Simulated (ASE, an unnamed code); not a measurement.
# HgO(110) slab with OH (50 atoms): geometry optimisation, part 3 of 3

How does HgO(110) slab with OH (50 atoms) relax, and what do bonds, charges and levels look like afterwards?

unnamed code; Kohn-Sham DFT, PBE+D4, PAW (set soft_2, large core), plane waves.

The cell: 24 Hg, 25 O and 1 H. No spin–orbit coupling is included.

So far. Step 3 (Relaxation): The relaxation changed the energy by -81.4 meV/atom, and atoms moved by 0.56 Å r.m.s., 2.3 Å at most.

## (5) Single point at the relaxed geometry

One more single point at the end of the walk gives the fuller output and checks the residual forces.

File input.yaml:

```yaml
crystal:
  lattice:
    - [7.0438, 0.0, 0.0]
    - [0.0, 8.6145, 0.0]
    - [0.0, 0.0, 30.483]
  atoms:
    - { symbol: Hg, position: [0.37717, 0.03421, 0.29763] }
    - { symbol: Hg, position: [0.12804, 0.66391, 0.26678] }
    - { symbol: Hg, position: [0.1241, 0.37745, 0.33715] }
    - { symbol: Hg, position: [0.37217, 0.74162, 0.36826] }
    [... 40 atom lines left out ...]
    - { symbol: O, position: [0.70873, 0.71022, 0.64538] }
    - { symbol: O, position: [0.83702, 0.10105, 0.64682] }
    - { symbol: O, position: [0.80806, 0.38077, 0.59156] }
    - { symbol: O, position: [0.52846, 0.02926, 0.54982] }
    - { symbol: O, position: [0.16999, 0.46507, 0.68758] }
    - { symbol: H, position: [0.17317, 0.48239, 0.71919] }
kpoints:
  mp_grid: { grid: [2, 2, 1] }
hamiltonian:
  xc: pbe
  dispersion: d4
  pseudopotentials: { kind: paw, core: large }
scf:
  occupations: { method: gaussian, width: 0.025 }
output:
  forces: true
  populations: true
  dos:
    method: { smearing: { sigma: 0.1 } }
    de: 0.1
    projected:
      site_lists:
        H: [H]
        Hg: [Hg]
        O: [O]
        slab: [0, 1, 2, 3, 4, 5, 6, 7, 8, 9, 10, 11, 12, 13, 14, 15, 16, 17, 18, 19, 20, 21, 22, 23, 24, 25, 26, 27, 28, 29, 30, 31, 32, 33, 34, 35, 36, 37, 38, 39, 40, 41, 42, 43, 44, 45, 46, 47]
        OH_adsorbates: [48, 49]
  eigenvalues: true
  write_density: true
  write_potential: true
  volumetric_format: npy
```

Launch:

```bash
$ dft run input.yaml --threads 4 --pin off --max-ram 8192MiB --backend cpu --events-out ev --progress --plain --runs-dir out
```

Numbers of over 12 decimals in the logs are rounded to 6 here.

Output:

```text
[...]
Crystal: 50 atoms, lattice volume = 1849.672 Å³
Basis set: ecut = 420 eV, 36159 PW (Γ), exchange–correlation on 96×120×432 points (8 copies of the dense FFT grid, shifted against one another)
Bands: 270, of which v1, the nominal top of the filled ones, is band 220 counted from 1 (219 counted from 0)
Symmetry: 1 space group operations
[...]
k-points: 4
[...]
SCF iter   1: F=—  HF=-278420.508398 eV  |F-HF|=—  |Δ(HF+E_count)|=         —  Δρ=9.20e-2  dr2=1.99e2  ethr=3.10e-3  ⟨swp⟩=6.0  Hψ=4549  notcnv=0  defer=50
[...]
SCF iter  20: F=-278369.922273 eV  HF=-278369.922272 eV  |F-HF|=5.21e-7  |Δ(HF+E_count)|=   1.32e-6  Δρ=2.02e-6  dr2=6.94e-8  ethr=2.28e-11  ⟨swp⟩=21.2  Hψ=9876  notcnv=0
SCF 1 converged in 20 iterations: F = -278369.922273 eV  dr2 = 6.94e-8
[...]
WARN: The output density's exchange-correlation potential varies sharply where the density is thin. Do not read a vacuum level from v_tot or v_xc, or from such a field of the output density. On a cell that repeats whose density bears no net charge and no dipole along the vacuum's axis use v_es (v_loc + v_h of the components); [...]
SCF converged after 20 iterations
Free energy (F): -278369.922273 eV
[...]
Internal energy: -278369.920479 eV  (E = F + TS)
E sigma→0 (E₀):  -278369.921376 eV
Entropy (-TS):   -0.001793 eV (-0.036 meV/atom)
Fermi energy:    0.495069 eV
[...]
--- Forces (eV/Å), atoms counted from 1 ---
  atom   1  Hg     0.40784503     1.16675963    -0.98386179
  atom   2  Hg    -1.18176268     1.09005673    -0.60753421
  atom   3  Hg     0.02519855    -0.14882539    -0.56685761
  atom   4  Hg    -0.19342078     0.18245732     0.09338150
  atom   5  O      0.11862217    -0.52759237     0.04259378
  atom   6  O     -0.33503357     0.14512073     0.13757545
  atom   7  O      0.98574776    -0.70803761     0.85753748
  atom   8  O      0.46443017    -0.29483452     0.50859704
  atom   9  Hg     0.00106188     0.00515808     0.00210489
  atom  10  Hg    -0.00245431     0.00189054    -0.00487099
  atom  11  Hg    -0.00373165    -0.00937765    -0.00196019
  atom  12  Hg    -0.00244662     0.00848047    -0.00145340
  atom  13  O     -0.00095131     0.00348000     0.00170397
  atom  14  O     -0.00197489    -0.00086069    -0.00047877
[...]
atom  49  O      0.00630903    -0.01170568     0.03228784
  atom  50  H     -0.00976015     0.00077237    -0.03574363
  max |Σ_I F_I| component: 7.18e-5 eV/Å
--- Band table (eV) ---
[...]
--- Löwdin populations: 50 sites ---
  site symbol       q [e]
     0     Hg     10.8289
     1     Hg     11.1224
     2     Hg     10.7951
[...]
49      H      0.5859
  spilling = 0.008346 (of n_electrons = 439.000000)
```

It took 86 s on 4 threads of Arm Neoverse V2, shared host; peak memory 6.6 GiB; 5.6 min of CPU time.

The program notes that the exchange-correlation potential is rough where the density is thin.

The run gave:

* free energy: -278369.9223 eV
* free energy per atom: -5567.3984 eV/atom
* SCF cycles: 20
* r.m.s. force component: 0.3097 eV/Å
* longest force: 1.719 eV/Å
* Fermi energy: 0.4951 eV
* levels partly filled by over 2 per cent: 2
* spilling of the projection: 0.008346

Length of the force by element:

```
element  coordination  atoms  mean length of the force (eV/Å)  spread   least    most
      H           all      1                           0.0371       0  0.0371  0.0371
     Hg           all     24                            0.310   0.513  0.0011    1.72
      O           all     25                            0.245   0.413  0.0012    1.49
```

Löwdin charges by element (they lack the spilled electrons, 0.073 e an atom on average):

```
element  coordination  atoms  mean charge (e)  spread  least    most
      H           all      1            0.414       0  0.414   0.414
     Hg           all     24             1.16   0.109  0.804    1.42
      O           all     25           -0.982  0.0709  -1.07  -0.783
```

By region:

```
       region  atoms  mean length of the force (eV/Å)
         slab     48                            0.282
OH adsorbates      2                            0.036
```

Density of states as counts of states in windows of 1 eV (from the Fermi level), total and the larger projections:

```
from (eV)  to (eV)  total   slab   Hg d   O p  Hg s   O s
      -18      -17   36.4   36.2    1.9   0.2   2.1  32.0
      -17      -16    6.6    6.5    0.2   0.0   0.2   6.1
      -16      -15    2.9    2.9    0.1   0.0   0.1   2.7
      -15       -9    0.0    0.0    0.0   0.0   0.0   0.0
       -9       -8    1.4    0.9    0.6   0.6   0.1   0.0
       -8       -7   25.0   24.5   15.6   8.0   1.0   0.4
       -7       -6   73.7   72.9   59.2  12.0   1.5   0.8
       -6       -5  137.7  136.9  130.2   5.4   1.1   0.8
       -5       -4    8.3    8.0    4.8   1.8   1.4   0.3
       -4       -3   38.4   36.7    9.6  17.3  10.2   0.8
       -3       -2   32.1   30.2    4.7  22.5   3.6   0.4
       -2       -1   40.3   38.5    4.8  32.1   2.1   0.3
       -1        0   31.8   31.1    3.7  26.2   1.1   0.1
        0        1    6.3    5.9    0.6   3.5   1.7   0.1
        1        2    3.6    3.4    0.4   1.5   1.3   0.2
        2        3    9.8    8.6    0.8   3.4   4.0   0.5
        3        4   19.1   14.5    1.1   5.3   7.7   0.5
        4        5   17.5   10.2    0.7   4.1   5.3   0.2
```

Between -20 and -18 eV lie 4 more states.

The levels nearest the highest filled one (over half full), pooled over k-points and spins:

```
level less the highest filled one (eV)  occupation
                               -0.0853           2
                               -0.0766           2
                               -0.0658           2
                               -0.0597           2
                               -0.0254        2.00
                                     0        1.91
                                0.0598       0.089
                                0.0784       0.006
                                 0.167           0
                                 0.209           0
                                 0.215           0
                                 0.248           0
```

Planar average of the electrostatic potential energy along the normal, with the Fermi level as zero, after a running mean with a triangular window 4 Å wide at its base:

```
height (Å)  potential energy (eV)
       0.0                   5.54
       0.8                   5.59
       1.7                   5.64
       2.5                   5.69
       3.5                   5.75
       4.4                   5.80
       5.2                   5.80
       6.1                   5.27
       6.9                   3.35
       7.8                   0.20
       8.6                  -2.45
       9.6                  -3.71
      10.4                  -3.80
      11.3                  -3.76
      12.1                  -3.73
      13.0                  -3.74
      13.8                  -3.81
      14.7                  -3.81
      15.7                  -3.69
      16.5                  -3.48
      17.4                  -3.43
      18.2                  -3.88
      19.1                  -3.82
      19.9                  -2.24
      20.7                   0.87
      21.7                   3.82
      22.6                   4.82
      23.4                   5.07
      24.3                   5.16
      25.1                   5.21
      26.0                   5.26
      26.8                   5.31
      27.8                   5.37
      28.6                   5.43
      29.5                   5.48
      30.3                   5.53
```

Valence density in the cb plane at fractional x = 0.147, with atoms of Hg and O and H within 0.2 Å of it. It is the smooth field of the valence electrons, not physical close to the nuclei.

Ten even steps from '0' (0.0 e/Å³) to '9' (5.1 e/Å³), each cell a mean:
```
00000000000000011000001100000000000000000000
00000000000000145200000000000000000000000000
00000000000000267300000000012210000000000000
00000000000000133100000000146530000000000000
00000000000000000000000000267741000000132100
00000000123310000000000000257641000000497200
00000000256630000000000000124310000001498200
00000000367741000000000000001000000000143100
00000000256630000000011000000000000000000000
00000000123210000000011000000000023320000000
00000000000000000000000000000000157751000000
00000000000000011100000000000000167762000000
00000000000000135410000000000000146641000000
00000000000000367630000000000000013310000000
00000000000000367630000000133100000000000000
00000000000000145420000000277200000000000000
00000000000000011100000000254200000000000000
00000000000000000000000000011000000000001332
00000000011000000000012100000000000000013665
00000000001000000000146520000000000000014776
00000000000000000000367631000000000000003665
00000000000000000000267630000000000000001221
00000000000000000000134310000000000000000000
```
Columns run along c (16.0 Å, from fractional 0.14 to 0.67 of the cell), rows up along b (8.6 Å). Atoms in or near the plane, at fractional coordinates: Hg at (0.27, 0.66), Hg at (0.34, 0.38), Hg at (0.41, 0.08), Hg at (0.48, 0.78), Hg at (0.56, 0.49).

Electrostatic potential energy in the cb plane at fractional x = 0.147, with atoms of Hg and O and H within 0.2 Å of it. With pseudopotentials it is smooth inside the atoms' cores, unlike the true potential.

Values in eV, 12 rows by 16 columns, each cell a mean:
```
  6   6   6   6   5  -7   0   2  -2   2   2   5   5   3   4   5
  6   6   5   4   5 -14  -6   5   5  -6 -32  -3   5   3   4   6
  6   5   3 -10  -4   4   4   4   5 -18 -49 -13   5   3 -18   5
  6   5   0 -44 -32   3   4   4   6  -4 -27  -2   4   2 -31   3
  6   5   1 -39 -28   3   5   4   4   4   3   3  -9  -1   3   4
  6   6   4  -3  -1   1   2   5   4   4   5  -4 -46 -24   4   3
  6   6   6   6   3 -26 -27   3   4   4   6  -2 -44 -23   5   5
  7   7   7   7   3 -39 -41   2   5  -1  -7   4  -6   0   5   5
  7   7   7   7   6 -13 -15   3   4  -4 -18   5   4   5   3  -3
  7   7   7   3   6   4   3  -4 -12   4   4   3   5   5 -16 -44
  7   7   7   6   5   5   4 -28 -45  -1   4   3   5   5 -19 -47
  7   7   7   6   4   5   5 -22 -40   0   5   5   5   5  -1 -11
```
Columns run along c (16.0 Å, from fractional 0.14 to 0.67 of the cell; values clipped at the 3rd and 97th percentile), rows up along b (8.6 Å). Atoms in or near the plane, at fractional coordinates: Hg at (0.27, 0.66), Hg at (0.34, 0.38), Hg at (0.41, 0.08), Hg at (0.48, 0.78), Hg at (0.56, 0.49).

Mean Löwdin charges: H +0.41, Hg +1.16, O -0.98 e (they miss 0.83 % of the electrons, so they add up to more than the cell's charge). Within 0.4 eV of the Fermi level the largest share is O p (79 % of the projected weight). The potential slopes across the vacuum by 0.061 eV/Å: the slab bears a dipole, and with periodic images along the normal there is no flat vacuum level to read.

Local excerpt of 10 atoms (numbers count through the whole input) about H50, the only H atom; x, y, z are measured from there.

```
atom      x      y      z  distance (Å)  Löwdin charge (e)     Fx     Fy  Fz (eV/Å)
 H50   0.00   0.00   0.00          0.00               0.41  -0.01   0.00      -0.04
 O49  -0.02  -0.15  -0.96          0.98              -0.85   0.01  -0.01       0.03
Hg44  -1.66   0.83  -1.70          2.52               1.19   0.00   0.01       0.01
Hg20   1.85   0.87  -2.50          3.23               1.17   0.02  -0.01      -0.01
Hg19  -0.40  -2.89  -2.33          3.74               1.20  -0.01   0.00       0.01
 O21   0.04   2.08  -3.21          3.83              -1.07  -0.01   0.00       0.00
 O23   1.05  -0.93  -3.63          3.89              -0.98   0.00   0.00       0.00
 O22   1.56  -3.34  -2.15          4.27              -0.95   0.01   0.00       0.00
 O45  -3.27   1.96  -2.25          4.43              -0.97   0.01   0.00       0.00
 O46  -2.37  -3.29  -2.21          4.61              -0.93   0.01  -0.01       0.00
```

## (6) Outcome

```json
{
 "energy change in the relaxation": "-81.43 meV/atom",
 "r.m.s. displacement": "0.561 Å",
 "largest displacement": "2.31 Å",
 "free energy per atom": "-5567.3984 eV/atom",
 "r.m.s. force component": "0.3097 eV/Å",
 "wall time of the 3 DFT runs": "15 min"
}
```

**Reading.** Relaxation lowers the energy by 81.4 meV/atom and moves atoms by 0.56 Å r.m.s.; the r.m.s. force component goes from 0.81 to 0.31 eV/Å, held atoms included. From the first step to the last the energy fell by 4.071 eV, and the largest move was 2.31 Å (O49). 2 levels are partly filled, by over 2 % (on the run's k-points): at this level the cell shows no clear gap. Levels of broken or missing bonds inside a gap of the host would look the same.

Caveats: The slab bears a dipole and has periodic images along its normal, so a spurious field crosses the vacuum. 16 atoms were held in place, and force statistics include the forces on them.

[Logs are printed without paths, hosts, clocks, repeated set-up lines and the standing remarks that a program may print on its own settings, such as how far it seeks lower states.]

[Hosts, paths, dates, database ids (printed as entryN), source tags and the programs' standing remarks are cut or masked in the printed files.]
